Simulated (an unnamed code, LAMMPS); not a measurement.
**Gaps and forces of Al2O3 with crystalline order left by the classical run (155 atoms) up the ladder of functionals**

Aim: see how levels and forces of Al2O3 with crystalline order left by the classical run (155 atoms) change from semilocal to hybrid functionals, and at what cost.

Method: Kohn-Sham DFT, PBE, PAW (set soft_2), plane waves, in the unnamed code.

**Experiments to compare with.** The mean number of oxygen atoms around aluminium in anodized alumina glass was determined from the peak areas of a solid-state aluminium NMR spectrum (“Structure of alumina glass”, 2022, PMC8752723): number of O about Al 4.73.

Report form: the programs' logs are mostly left out.

## 1. Set-up

The cell holds 155 atoms: 62 Al and 93 O. Cell: a = 11.340 Å, b = 11.340 Å, c = 11.340 Å, α = 90.0°, β = 90.0°, γ = 90.0°. 155 atoms (62 Al, 93 O) placed at random at 3.6 g/cm³, melted at 5000 K for 10 ps at fixed volume with the Morse and Coulomb pair potential with partial charges (Pedone, Malavasi, Menziani, Cormack and Segre, J. Phys. Chem. B 110, 11780 (2006)). Quenched from 5000 K to 300 K at 20 K/ps and fixed volume, held 5 ps, then minimised at fixed cell.

What the set-up can't give: The quench rate of 20 K/ps far exceeds what a furnace or splat quench reaches, so expect more defects and frozen-in strain than in a real sample. The starting topology of bonds comes from the classical model, and needn't be the one that DFT or experiment would give. Only the Γ point is sampled, in a cell whose shortest periodic width is 11 Å.

## 2. The classical run that made the cell

A classical potential makes the cell, at a small fraction of what the same run would cost in DFT.

This step: classical MD, Morse and Coulomb pair potential with partial charges (Pedone, Malavasi, Menziani, Cormack and Segre, J. Phys. Chem. B 110, 11780 (2006)) (LAMMPS 22 Jul 2025 - Update 4).

Contents of in.lmp:

```
# melt-quench of Al62O93
units metal
atom_style charge
boundary p p p
region box block 0 11.3402 0 11.3402 0 11.3402
create_box 2 box
mass 1 26.9815   # Al
mass 2 15.9990   # O
create_atoms 1 random 62 207889 NULL overlap 1.5 maxtry 2000
create_atoms 2 random 93 207896 NULL overlap 1.5 maxtry 2000
pair_style hybrid/overlay pedone 5.5 coul/long 8.0
pair_coeff * * coul/long
pair_coeff 1 2 pedone 0.361581 1.900442 2.164818 0.9   # Al-O
pair_coeff 2 2 pedone 0.042395 1.379316 3.618701 22   # O-O
set type 1 charge 1.8
set type 2 charge -1.2
kspace_style pppm 1.0e-4
neigh_modify delay 0 every 1 check yes
thermo_style custom step time temp pe press density
thermo_modify norm yes
timestep 0.002
thermo 100
min_style cg
minimize 1e-4 1e-4 200 2000
reset_timestep 0
velocity all create 5000 207890 mom yes dist gaussian
fix lim all nve/limit 0.05
fix lan all langevin 5000 5000 0.2 207891 zero yes
thermo 500
run 1000 post no
unfix lim
unfix lan
thermo 833
fix md all nvt temp 5000 5000 0.2
run 5000 post no
unfix md
thermo 11750
fix md all nvt temp 5000 300 0.2
run 117500 post no
unfix md
thermo 1250
fix md all nvt temp 300 300 0.2
run 2500 post no
unfix md
thermo 100
min_style cg
minimize 0 1e-3 2000 20000
write_dump all custom glass.dump id type xs ys zs modify sort id
```

Command:

```
$ lmp -in in.lmp -log none -nocite
```

## 3. Plane-wave single point

This run is the reference for what follows, at a cutoff of 420 eV.

Contents of input.yaml:

```yaml
crystal:
  lattice:
    - [11.3402, 0.0, 0.0]
    - [0.0, 11.3402, 0.0]
    - [0.0, 0.0, 11.3402]
  atoms:
    - { symbol: Al, position: [0.2753, 0.71622, 0.25129] }
    - { symbol: Al, position: [0.59084, 0.65857, 0.3361] }
    - { symbol: Al, position: [0.83381, 0.1439, 0.60397] }
    - { symbol: Al, position: [0.01082, 0.78214, 0.51867] }
    - { symbol: Al, position: [0.54992, 0.50673, 0.56435] }
    - { symbol: Al, position: [0.39747, 0.45847, 0.15159] }
    - { symbol: Al, position: [0.77221, 0.27565, 0.90916] }
    - { symbol: Al, position: [0.1022, 0.07657, 0.11857] }
    - { symbol: Al, position: [0.47082, 0.11201, 0.87087] }
    - { symbol: Al, position: [0.95528, 0.38836, 0.77289] }
    - { symbol: Al, position: [0.98461, 0.66903, 0.79339] }
    - { symbol: Al, position: [0.80855, 0.65011, 0.61917] }
    - { symbol: Al, position: [0.59123, 0.59283, 0.01342] }
    - { symbol: Al, position: [0.33264, 0.524, 0.45879] }
    - { symbol: Al, position: [0.6608, 0.51443, 0.772] }
    - { symbol: Al, position: [0.18224, 0.97316, 0.36015] }
    - { symbol: Al, position: [0.9126, 0.06641, 0.33135] }
    - { symbol: Al, position: [0.81311, 0.40842, 0.59043] }
    - { symbol: Al, position: [0.48827, 0.76997, 0.14424] }
    - { symbol: Al, position: [0.47339, 0.37765, 0.88517] }
    - { symbol: Al, position: [0.65217, 0.0049, 0.74624] }
    - { symbol: Al, position: [0.93054, 0.03861, 0.85306] }
    - { symbol: Al, position: [0.17686, 0.17769, 0.80152] }
    - { symbol: Al, position: [0.56442, 0.76894, 0.60977] }
    - { symbol: Al, position: [0.57049, 0.25376, 0.10864] }
    - { symbol: Al, position: [0.8406, 0.88787, 0.65224] }
    - { symbol: Al, position: [0.09447, 0.0234, 0.62185] }
    - { symbol: Al, position: [0.20294, 0.46906, 0.8623] }
    - { symbol: Al, position: [0.74676, 0.26371, 0.36612] }
    - { symbol: Al, position: [0.2964, 0.69272, 0.00056] }
    - { symbol: Al, position: [0.28088, 0.18311, 0.49873] }
    - { symbol: Al, position: [0.28734, 0.75157, 0.52817] }
    [... 117 atom lines left out ...]
    - { symbol: O, position: [0.53892, 0.13115, 0.19949] }
    - { symbol: O, position: [0.32764, 0.59573, 0.12805] }
    - { symbol: O, position: [0.12278, 0.38428, 0.24378] }
    - { symbol: O, position: [0.32914, 0.07668, 0.10144] }
    - { symbol: O, position: [0.99409, 0.15009, 0.5831] }
    - { symbol: O, position: [0.67373, 0.62195, 0.87958] }
kpoints:
  mp_grid: { grid: [1, 1, 1] }
hamiltonian:
  xc: pbe
scf:
  occupations: { method: fermi_dirac, width: 0.025 }
output:
  forces: true
  stress: true
  populations: true
  dos:
    method: { smearing: { sigma: 0.08 } }
    de: 0.1
    projected: { site_lists: { Al: [Al], O: [O] } }
  eigenvalues: true
  write_density: true
  write_potential: true
  volumetric_format: npy
```

Command:

```
$ dft run input.yaml --threads 4 --pin off --max-ram 8192MiB --backend cpu --events-out ev --progress --plain --runs-dir out
```

Run time: 20 s. Hardware: 4 threads of Intel Xeon Platinum 8375C at 2.90GHz (Ice Lake), shared host; peak memory 2.4 GiB.

Read from the output:

- free energy: -86308.3741 eV
- free energy per atom: -556.8282 eV/atom
- SCF cycles: 8
- pressure: 5.555 GPa
- r.m.s. force component: 0.4363 eV/Å
- longest force: 1.544 eV/Å
- Fermi energy: 9.343 eV
- gap (highest filled to lowest empty level): 4.098 eV
- spilling of the projection: 0.008123

The r.m.s. force component of 0.44 eV/Å and the pressure of 5.6 GPa set the scale for the differences below.

## 4. Functional HSE06

HSE06 mixes in a quarter of exact exchange at short range, which counters self-interaction, at a higher cost.

This step: Kohn-Sham DFT, HSE06, PAW (set soft_2), plane waves (unnamed code).

input.yaml: that of step 3 with these lines changed.

```diff
@@ -10,3 +10,3 @@
 hamiltonian:
-  xc: pbe
+  xc: hse06
 scf:
@@ -22,4 +22 @@
   eigenvalues: true
-  write_density: true
-  write_potential: true
-  volumetric_format: npy
```

The job ended after 8.2 min (4 threads; peak memory 6.4 GiB; 30 min of CPU time).

The program notes that the exchange threshold is loose for the stress and the SCF threshold is loose for the stress.

Forces differ from the reference by 77 meV/Å r.m.s., 18 % of their size; the pressure by -7.2 GPa and the gap by +1.8 eV. It took 8.2 min and 16 cycles; the reference's time can't be set against it, since the two runs asked for unlike analyses.

Numbers from this run:

* free energy: -86327.6117 eV
* free energy per atom: -556.9523 eV/atom
* SCF cycles: 16
* pressure: -1.679 GPa
* r.m.s. force component: 0.4221 eV/Å
* longest force: 1.52 eV/Å
* Fermi energy: 8.94 eV
* gap (highest filled to lowest empty level): 5.912 eV
* spilling of the projection: 0.008535

Length of the force by element and coordination:

| element | coordination | atoms | mean length of the force (eV/Å) | spread | least | most |
| --- | --- | --- | --- | --- | --- | --- |
| Al | all | 62 | 0.552 | 0.252 | 0.112 | 1.24 |
| Al | 4 | 14 | 0.453 | 0.232 | 0.134 | 0.925 |
| Al | 5 | 23 | 0.516 | 0.238 | 0.112 | 1.01 |
| Al | 6 | 25 | 0.640 | 0.246 | 0.182 | 1.24 |
| O | all | 93 | 0.743 | 0.305 | 0.125 | 1.52 |
| O | 3 | 52 | 0.779 | 0.318 | 0.125 | 1.52 |
| O | 4 | 40 | 0.708 | 0.276 | 0.153 | 1.35 |
| O | 5 | 1 | 0.289 | 0 | 0.289 | 0.289 |

Löwdin charges by element and coordination (they lack the spilled electrons, 0.041 e an atom on average):

| element | coordination | atoms | mean charge (e) | spread | least | most |
| --- | --- | --- | --- | --- | --- | --- |
| Al | all | 62 | 1.37 | 0.0361 | 1.32 | 1.46 |
| Al | 4 | 14 | 1.42 | 0.023 | 1.37 | 1.46 |
| Al | 5 | 23 | 1.38 | 0.0161 | 1.36 | 1.42 |
| Al | 6 | 25 | 1.34 | 0.0172 | 1.32 | 1.39 |
| O | all | 93 | -0.848 | 0.019 | -0.887 | -0.801 |
| O | 3 | 52 | -0.862 | 0.011 | -0.887 | -0.837 |
| O | 4 | 40 | -0.831 | 0.01 | -0.858 | -0.814 |
| O | 5 | 1 | -0.801 | 0 | -0.801 | -0.801 |

States in the cell by windows of 1 eV, zero at the Fermi level; the larger projections on atomic orbitals stand beside the total:

| from (eV) | to (eV) | total | O p | Al p |
| --- | --- | --- | --- | --- |
| -10 | -9 | 60.4 | 45.9 | 5.8 |
| -9 | -8 | 68.0 | 53.3 | 8.9 |
| -8 | -7 | 73.2 | 60.3 | 8.5 |
| -7 | -6 | 87.2 | 76.1 | 7.6 |
| -6 | -5 | 103.0 | 95.2 | 4.9 |
| -5 | -4 | 95.5 | 91.4 | 2.0 |
| -4 | -3 | 45.3 | 43.9 | 0.5 |
| -3 | -2 | 1.6 | 1.6 | 0.0 |
| -2 | 2 | 0.0 | 0.0 | 0.0 |
| 2 | 3 | 1.6 | 0.0 | 0.0 |
| 3 | 4 | 0.4 | 0.0 | 0.0 |
| 4 | 5 | 5.0 | 0.7 | 1.6 |

The curve was stored every 0.100 eV, coarse against its broadening of 0.08 eV, so these counts are rough.

Between -25 and -10 eV lie 210 more states.

The levels nearest the highest filled one (over half full), pooled over k-points and spins:

| level less the highest filled one (eV) | occupation |
| --- | --- |
| -0.471 | 2 |
| -0.406 | 2 |
| -0.404 | 2 |
| -0.337 | 2 |
| -0.128 | 2 |
| 0 | 2 |
| 5.91 | 0 |
| 7.79 | 0 |
| 7.88 | 0 |
| 7.97 | 0 |
| 8.03 | 0 |
| 8.12 | 0 |

## 5. Functional r2SCAN (500 eV)

The meta-GGA r2SCAN uses the kinetic energy density as well as the density and its gradient. Besides, the cutoff goes from 420 to 500 eV.

This step: Kohn-Sham DFT, r2SCAN, PAW (set soft_2), plane waves (unnamed code).

input.yaml: that of step 4 with these lines changed.

```diff
@@ -10,3 +10,3 @@
 hamiltonian:
-  xc: hse06
+  xc: r2scan
 scf:
```

Run time: 67 s. Hardware: 4 threads; peak memory 4.9 GiB.

Forces differ from the reference by 61 meV/Å r.m.s., 14 % of their size; the pressure by -6.6 GPa and the gap by +0.78 eV. It took 67 s and 9 cycles; the reference's time can't be set against it, since the two runs asked for unlike analyses.

## 6. Functional LDA

LDA has no gradient correction and tends to overbind.

This step: Kohn-Sham DFT, LDA, PAW (set soft_2), plane waves (unnamed code).

input.yaml: that of step 5 with these lines changed.

```diff
@@ -10,3 +10,3 @@
 hamiltonian:
-  xc: r2scan
+  xc: lda
 scf:
```

Wall time 20 s (4 threads); peak memory 2.3 GiB.

Forces differ from the reference by 81 meV/Å r.m.s., 19 % of their size; the pressure by -11 GPa and the gap by -0.077 eV.

## 7. Functional PBE0

PBE0 mixes in a quarter of exact exchange at all ranges.

This step: Kohn-Sham DFT, PBE0, PAW (set soft_2), plane waves (unnamed code).

input.yaml: that of step 6 with these lines changed.

```diff
@@ -10,3 +10,3 @@
 hamiltonian:
-  xc: lda
+  xc: pbe0
 scf:
```

The job ended after 9.6 min (4 threads; peak memory 6.4 GiB).

Forces differ from the reference by 78 meV/Å r.m.s., 18 % of their size; the pressure by -7.3 GPa and the gap by +2.6 eV. It took 9.6 min and 17 cycles; the reference's time can't be set against it, since the two runs asked for unlike analyses.

## 8. Functional PBEsol

PBEsol restores the gradient expansion of exchange for slowly varying densities and usually gives shorter bonds in solids than PBE.

This step: Kohn-Sham DFT, PBEsol, PAW (set soft_2), plane waves (unnamed code).

input.yaml: that of step 7 with these lines changed.

```diff
@@ -10,3 +10,3 @@
 hamiltonian:
-  xc: pbe0
+  xc: pbesol
 scf:
```

Wall time 34 s (4 threads); peak memory 2.4 GiB; 2.1 min of CPU time.

Forces differ from the reference by 24 meV/Å r.m.s., 5.5 % of their size; the pressure by -4.8 GPa and the gap by -0.099 eV. It took 34 s and 8 cycles; the reference's time can't be set against it, since the two runs asked for unlike analyses.

## 9. A changed input

The input is spoilt on purpose; the run shows how that looks.

This step: Kohn-Sham DFT, PBE, PAW (set soft_2), localised support functions (low), truncated density matrix (unnamed code).

input.yaml, the sections that differ from step 8:

```yaml
hamiltonian:
  xc: pbe
scf:
  occupations: { method: fermi_dirac, width: 0.025 }
  eigensolver:
    kind:
      support_functions: { accuracy: low, density_matrix: { truncated: {} } }
  max_iter: 60
output:
  forces: true
  eigenvalues: true
  populations: true
# crystal, kpoints: as in step 8
```

The job ended after 0.04 s (4 threads; peak memory 0.075 GiB).

The run ended with an error.

The program's message: “Error: 2 input errors — fix all and re-run”

The fault in the input: levels asked of a truncated density matrix (support_functions.accuracy = "low" and support_functions.density_matrix.truncated = {}). The fix is to ask for no levels or populations, or keep the full density matrix.

## 10. Another setting: basis.ecutwfc = "58.8 Ry" and scf.initial_density.chi_scale = 0.3

Changed here: basis.ecutwfc = "58.8 Ry" and scf.initial_density.chi_scale = 0.3.

This step: Kohn-Sham DFT, PBE, PAW (set soft_2), plane waves (unnamed code).

input.yaml, the sections that differ from step 9:

```yaml
scf:
  occupations: { method: fermi_dirac, width: 0.025 }
  initial_density: { chi_scale: 0.3 }
output:
  forces: true
  stress: true
  populations: true
  dos:
    method: { smearing: { sigma: 0.1 } }
    de: 0.1
    projected: { site_lists: { Al: [Al], O: [O] } }
  eigenvalues: true
basis:
  ecutwfc: "58.8 Ry"
# crystal, kpoints, hamiltonian: as in step 9
```

Elapsed: 70 s, on 4 threads; peak memory 5.1 GiB.

Forces differ from the reference by 0.82 meV/Å r.m.s., 0.19 % of their size; the energy by -4.0 meV/atom. It took 70 s and 9 cycles; the reference's time can't be set against it, since the two runs asked for unlike analyses.

## 11. What each setting buys

Each row is set against the plane-wave reference (Kohn-Sham DFT, PBE, PAW (set soft_2), plane waves; r.m.s. force component 0.436 eV/Å). Energies are set beside the reference only for runs with its functional, potentials and electron count. Times are for 4 threads of Intel Xeon Platinum 8375C at 2.90GHz (Ice Lake), shared host. The reference's time includes grids, which some other runs skip.

| run | Δ force, r.m.s. (meV/Å) | share of r.m.s. force (%) | Δ energy (meV/atom) | Δ pressure (GPa) | Δ gap (eV) | cycles | time | host memory (GiB) |
| --- | --- | --- | --- | --- | --- | --- | --- | --- |
| reference | - | - | - | - | - | 8 | 20 s | 2.4 |
| functional HSE06 | 77.4 | 17.7 | - | -7.23 | 1.81 | 16 | 8.2 min | 6.4 |
| functional r2SCAN (500 eV) | 61.2 | 14.0 | - | -6.55 | 0.782 | 9 | 67 s | 4.9 |
| functional LDA | 80.9 | 18.5 | - | -10.9 | -0.0768 | 9 | 20 s | 2.3 |
| functional PBE0 | 77.7 | 17.8 | - | -7.28 | 2.57 | 17 | 9.6 min | 6.4 |
| functional PBEsol | 23.8 | 5.46 | - | -4.78 | -0.0986 | 8 | 34 s | 2.4 |
| basis.ecutwfc = "58.8 Ry" and scf.initial_density.chi_scale = 0.3 | 0.818 | 0.188 | -3.97 | -0.0091 | 8.0e-4 | 9 | 70 s | 5.1 |

(Part 1 of 2 ends here.)

[Logs are printed without paths, hosts, clocks, repeated set-up lines and the standing remarks that a program may print on its own settings, such as how far it seeks lower states.]

[Hosts, paths, dates, database ids (printed as entryN), source tags and the programs' standing remarks are cut or masked in the printed files.]
